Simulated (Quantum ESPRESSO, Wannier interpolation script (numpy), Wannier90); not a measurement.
# Turning the moments of CoO, part 2 of 2

Aim: see how the Hall vector of CoO follows the direction of the moments.

Quantum ESPRESSO and Wannier90; PBE, plane waves, spinors with spin–orbit coupling; Wannier interpolation.

So far. Step 6 (Sums over the zone): On the meshes from coarse to fine the spin Hall component z:xy at 200 K reads -472, -471 and -472 (hbar/e) S/cm. The last step changes it by under 1 %, so at the Fermi energy the sum has settled for this model.

## (7) SCF on spinors, Quantum ESPRESSO

Level of this step: PBE plane-wave DFT on spinors with spin-orbit coupling, PseudoDojo norm-conserving fully relativistic potentials (Quantum ESPRESSO).

The moments are set along another axis, and the chain is run anew.

Starting order: parallel moments, majority spin along (0.58, 0.58, 0.58).

Contents of scf.in:

```
&control
  calculation = 'scf', prefix = 'w', outdir = './tmp', pseudo_dir = './pseudo'
/
&system
  ibrav = 0, nat = 2, ntyp = 2
  ecutwfc = 82
  occupations = 'smearing', smearing = 'fd', degauss = 0.003675
  nbnd = 31
  noncolin = .true., lspinorb = .true.
  starting_magnetization(1) = 0.265, angle1(1) = 54.7356, angle2(1) = 45.0000
/
&electrons
  conv_thr = 1e-09, mixing_beta = 0.4, mixing_mode = 'plain', electron_maxstep = 100
/
CELL_PARAMETERS angstrom
 0.00000000 2.13150000 2.13150000
 2.13150000 0.00000000 2.13150000
 2.13150000 2.13150000 0.00000000
ATOMIC_SPECIES
 Co 1.0 Co.upf
 O 1.0 O.upf
ATOMIC_POSITIONS crystal
 Co 0.00000000 0.00000000 0.00000000
 O 0.50000000 0.50000000 0.50000000
K_POINTS automatic
 8 8 8 0 0 0
```

On the command line:

```sh
OMP_NUM_THREADS=1 mpirun -n 4 pw.x -nk 4 -in scf.in > scf.out
```

Output:

```text
[excerpt: banner, timings and solver notes left out]
[banner, memory and clock lines left out]
     bravais-lattice index     =            0
     lattice parameter (alat)  =       5.6964  a.u.
     unit-cell volume          =     130.7021 (a.u.)^3
     number of atoms/cell      =            2
     number of atomic types    =            2
     number of electrons       =        23.00
[...]
xc contribution           =     -64.45301785 Ry
     ewald contribution        =    -212.56286172 Ry
     total magnetization       =     1.71     1.71     1.71 Bohr mag/cell
     absolute magnetization    =     2.99 Bohr mag/cell
     convergence has been achieved in  14 iterations
     XML data file, charge density, pseudopotentials, collected wavefunctions
                                        0.00s GPU  (     901 calls)
                                        0.00s GPU  (     901 calls)
[key lines of the parts left out:]
!    total energy              =    -339.02278970 Ry
the Fermi energy is    14.1378 ev
```

It took 34 s on 4 MPI ranks of Intel Xeon Platinum 8488C (Sapphire Rapids), shared host; 2.2 min of CPU time.

Read from the output:

* Fermi energy: 14.14 eV
* magnetization: 1.71, 1.71, 1.71 μB
* absolute magnetization: 2.99 μB

The run ends ferromagnetic, in the typed pattern.

## (8) Wannier90

Wannier90 is run for this member, with no localisation steps.

Contents of w.win:

```
num_wann = 20
num_bands = 32
exclude_bands = 1-8
dis_win_max = 35.36
dis_froz_max = 17.14
dis_num_iter = 40
dis_conv_tol = 1e-7
dis_mix_ratio = 0.8
num_iter = 0
conv_tol = 1e-6
conv_window = 4
num_print_cycles = 50
guiding_centres = true
spinors = true
spn_formatted = true
write_u_matrices = true
begin projections
f=0.000000,0.000000,0.000000:s;d
f=0.500000,0.500000,0.500000:s;p
end projections
begin unit_cell_cart
ang
 0.00000000 2.13150000 2.13150000
 2.13150000 0.00000000 2.13150000
 2.13150000 2.13150000 0.00000000
end unit_cell_cart
begin atoms_frac
Co 0.00000000 0.00000000 0.00000000
O 0.50000000 0.50000000 0.50000000
end atoms_frac
mp_grid = 6 6 6
begin kpoints
 0.0000000000 0.0000000000 0.0000000000
 0.0000000000 0.0000000000 0.1666666667
 0.0000000000 0.0000000000 0.3333333333
 ... (the rest of the uniform mesh)
end kpoints
```

On the command line:

```sh
OMP_NUM_THREADS=1 mpirun -n 4 wannier90.x w > wannier90.out
```

Output:

```text
[excerpt: banners, tables of k-points and intermediate centres left out]
                                    SYSTEM
                                    ------
                              Lattice Vectors (Ang)
                    a_1     0.000000   2.131500   2.131500
                    a_2     2.131500   0.000000   2.131500
                    a_3     2.131500   2.131500   0.000000
                   Unit Cell Volume:      19.36805  (Ang^3)
                        Reciprocal-Space Vectors (Ang^-1)
                    b_1    -1.473888   1.473888   1.473888
[...]
 All done: wannier90 exiting
```

Hardware: 4 MPI ranks.

Read from the output:

```
gauge-invariant spread : 11.82 Å²
diagonal spread        : 1.84e-6 Å²
off-diagonal spread    : 3.017 Å²
total spread           : 14.84 Å²
```

Interpolated by postw90 (geninterp) along a path through the zone, the model misses the run's bands near the Fermi energy by 7.8 meV r.m.s. (112 meV at most).

## (9) Interpolation on dense meshes

The same sums are made on Wannier90's model.

Contents of berry.in:

```
seed = w
model = wannier90
reduce_mesh = true
fermi_energy = 14.13777
temperature = 200
threads = 4
electrons = 15
moments = 1.456 1.456 1.456  0.198 0.198 0.198
meshes = 42 42 42  84 84 84  126 126 126
outer_window = -6.28 35.36
frozen_window = -6.28 17.14
broadening = 0.05
plane = -0.0 -0.5 -0.5  0 1 0  0 0 1
plane_points = 61
node_window = 0.2
node_mesh = 14
```

On the command line:

```sh
python berry.py berry.in
```

Output:

```text
Wannier interpolation of Berry-phase quantities

 bands 32, functions 20, k-points 216 (6 6 6), neighbours 8
 states in the outer window: 26 to 30; frozen: 18 to 20
 subspace: Omega_I = 11.8217 A^2 [...]; least singular value of the projections 3.54e-01; [...]; share on the trial orbitals 0.9914
 total spread 14.8388 A^2
   n      centre (A)                     spread (A^2)
   1    0.0000    0.0000    0.0000     1.9639
   2    0.0000    0.0000    0.0000     1.9716
   3    0.0000    0.0000    0.0000     0.4567
   4    0.0000    0.0000    0.0000     0.4896
   5    0.0000    0.0000    0.0000     0.4993
   6    0.0000    0.0000    0.0000     0.5306
[...]
sums are averaged over 12 operations of the point group (6 with time reversal)
 Fermi level of the model for 15 electrons at 200 K: 14.1412 eV (+3 meV from the typed one)
 model ready after 12 s

 anomalous Hall conductivity at the Fermi level (S/cm)
   mesh            T = 0: yz          zx          xy    |  T: yz          zx          xy       seconds   points summed
   42   42   42       -447.8      -447.8      -447.8  |      -437.9      -437.9      -437.9      18.6     74088
   84   84   84       -383.7      -383.7      -383.7  |      -407.9      -407.9      -407.9      16.8     62208
  126  126  126       -387.7      -387.7      -387.7  |      -432.4      -432.4      -432.4      43.9    192456
 mesh 42 42 42: spin Hall z:xy x:yz y:zx    -123.4    -123.4    -123.4; orbital   -1076.7   -1076.7   -1076.7; Nernst   1.366   1.366   1.366
 mesh 84 84 84: spin Hall z:xy x:yz y:zx    -123.3    -123.3    -123.3; orbital   -1076.7   -1076.7   -1076.7; Nernst   0.662   0.662   0.662
 mesh 126 126 126: spin Hall z:xy x:yz y:zx    -123.3    -123.3    -123.3; orbital   -1076.7   -1076.7   -1076.7; Nernst   1.367   1.367   1.367
 largest part removed by the averaging on the shifted mesh 42 42 42 (noise of model and mesh): ahc 4, shc 0, ohc 2

 at the Fermi level, T = 200 K: states below 15.000, density of states 3.325 /eV a cell
 anomalous Nernst conductivity yz zx xy (A/(m K)):     1.367     1.367     1.367
 plasma energies xx yy zz (eV):    2.208    2.208    2.208
 spin moment of the model (muB):    1.727    1.727    1.727
 orbital moment about the atoms (muB):   0.1178   0.1178   0.1178
 spin Hall conductivity ((hbar/e) S/cm); rows current, columns field
   x         0.0     -147.4      147.4
           140.6       -1.0     -123.3
          -140.6      123.3        1.0
   y         1.0     -140.6      123.3
           147.4        0.0     -147.4
          -123.3      140.6       -1.0
   z        -1.0     -123.3      140.6
           123.3        1.0     -140.6
          -147.4      147.4        0.0
 orbital (atom-centred) Hall conductivity ((hbar/e) S/cm); rows current, columns field
   x         0.0     -109.7      109.7
            52.9      -23.7    -1076.7
           -52.9     1076.7       23.7
   y        23.7      -52.9     1076.7
           109.7        0.0     -109.7
         -1076.7       52.9      -23.7
   z       -23.7    -1076.7       52.9
          1076.7       23.7      -52.9
          -109.7      109.7        0.0
[...]
curvature map on 61 x 61 points: largest |Omega| x y z (A^2)       45.6       73.8       73.8

 touching points of neighbouring bands within 0.2 eV: 27 found (5 s; the search isn't exhaustive)
    k (fractional)              lower band  E-EF (eV)  Chern number
   0.0152   0.0152   0.0152       17       0.054 line or unresolved
  -0.4219  -0.4219  -0.4219       13      -0.157 line or unresolved
  -0.4618   0.0209   0.0209       14      -0.043 line or unresolved
   0.0209  -0.4618   0.0209       14      -0.043 line or unresolved
   0.0209   0.0209  -0.4618       14      -0.043 line or unresolved
   0.4343  -0.3972  -0.3972       14      -0.182       +1
  -0.3972   0.4343  -0.3972       14      -0.182       +1
  -0.3972  -0.3972   0.4343       14      -0.182 line or unresolved
   0.4247   0.4247   0.4187       13      -0.157 line or unresolved
   0.4618  -0.0209  -0.0209       14      -0.043 line or unresolved
  -0.0209   0.4618  -0.0209       14      -0.043 line or unresolved
  -0.0209  -0.0209   0.4618       14      -0.043 line or unresolved
   0.1134   0.0337  -0.4408       14      -0.125 line or unresolved
   0.0337   0.1134  -0.4408       14      -0.125 line or unresolved
  -0.4408   0.0337   0.1134       14      -0.125 line or unresolved
  -0.4408   0.1134   0.0337       14      -0.125 line or unresolved
   0.1134  -0.4408   0.0337       14      -0.125 line or unresolved
   0.0337  -0.4408   0.1134       14      -0.125 line or unresolved
  -0.4808  -0.4323  -0.4808       13      -0.131       +1
  -0.4808  -0.4808  -0.4323       13      -0.131       +1
  -0.4323  -0.4808  -0.4808       13      -0.131       +1
  -0.2447  -0.4914  -0.2447       15      -0.005 line or unresolved
  -0.2447  -0.2447  -0.4914       15      -0.005 line or unresolved
  -0.4914  -0.2447  -0.2447       15      -0.005 line or unresolved
   0.4914   0.2447   0.2447       15      -0.005 line or unresolved
   0.2447   0.4914   0.2447       15      -0.005 line or unresolved
   0.2447   0.2447   0.4914       15      -0.005 line or unresolved

 done after 100 s
```

It took 1.7 min on 4 threads; peak memory 0.36 GiB.

The model follows the run's bands within 1.5 eV of the Fermi energy to 7.8 meV r.m.s. and 112 meV at worst, inside the 50 and 400 meV that were set as limits.

On the meshes from coarse to fine the Hall conductivity along the spin axis at 200 K reads -758, -706 and -749 S/cm. The last step changes it by about 6 %.

T = 200 K, mesh [126, 126, 126]. Anomalous Hall conductivity, yz = zx = xy against shift of the Fermi energy, zero at the neutral filling:

```
shift of the Fermi energy (eV)  anomalous Hall conductivity, yz = zx = xy (S/cm)
                         -1.50                                               6.1
                         -1.35                                               3.9
                         -1.20                                              -5.9
                         -1.05                                              54.4
                         -0.95                                                57
                         -0.80                                               3.2
                         -0.65                                               0.1
                         -0.50                                               6.2
                         -0.35                                              38.6
                         -0.20                                              -131
                         -0.05                                              -255
                          0.00                                              -432
                          0.05                                              -537
                          0.20                                             -13.7
                          0.35                                              36.8
                          0.50                                              47.4
                          0.65                                                48
                          0.80                                              41.4
                          0.95                                              53.9
                          1.05                                              66.9
                          1.20                                              44.7
                          1.35                                              28.7
                          1.50                                              20.9
```

## (10) Trends

```
                          run  Hall conductivity along the spin axis (S/cm)  miss along the path near the Fermi energy, r.m.s. (eV)  Hall vector (S/cm)
spin along (0.00, 0.00, 1.00)                                          -942                                                  0.0078        (0, 0, -942)
spin along (0.58, 0.58, 0.58)                                          -749                                                  0.0078  (-432, -432, -432)
```

## (11) Summary of results

```json
{
 "Hall conductivity along the spin axis, spin along (0.00, 0.00, 1.00)": "-942 S/cm",
 "Hall conductivity along the spin axis, spin along (0.58, 0.58, 0.58)": "-749 S/cm"
}
```

The part along the spin axis is -942 and -749 S/cm for the axes in turn, a spread of 20 % of the largest, against a last mesh step of up to 42 S/cm. The free energies of the axes agree within 0.05 meV a cell, too close to name an easy axis. Only the intrinsic part is computed; wherever there are carriers, scattering adds side-jump and skew parts of either sign. The typed magnetic state was kept; it was not shown to be the lowest, and a real sample may order otherwise. Without a Hubbard U, semilocal functionals describe the d shells of such compounds poorly.

[Logs and program files are shortened in this print: banners, set-up blocks, solver, clock and traceback lines can be left out without a mark of their own.]

[Logs are printed without paths, hosts, clocks, repeated set-up lines and the standing remarks that a program may print on its own settings, such as how far it seeks lower states.]

[Hosts, paths, dates, database ids (printed as entryN), source tags and the programs' standing remarks are cut or masked in the printed files.]

[Where a cell is said to come from a database of computed structures, the database is the Materials Project.]

[Lattice constants of own cells that a recipe calls measured were typed without a cited source.]

[This study's Quantum ESPRESSO runs used version 7.5.]
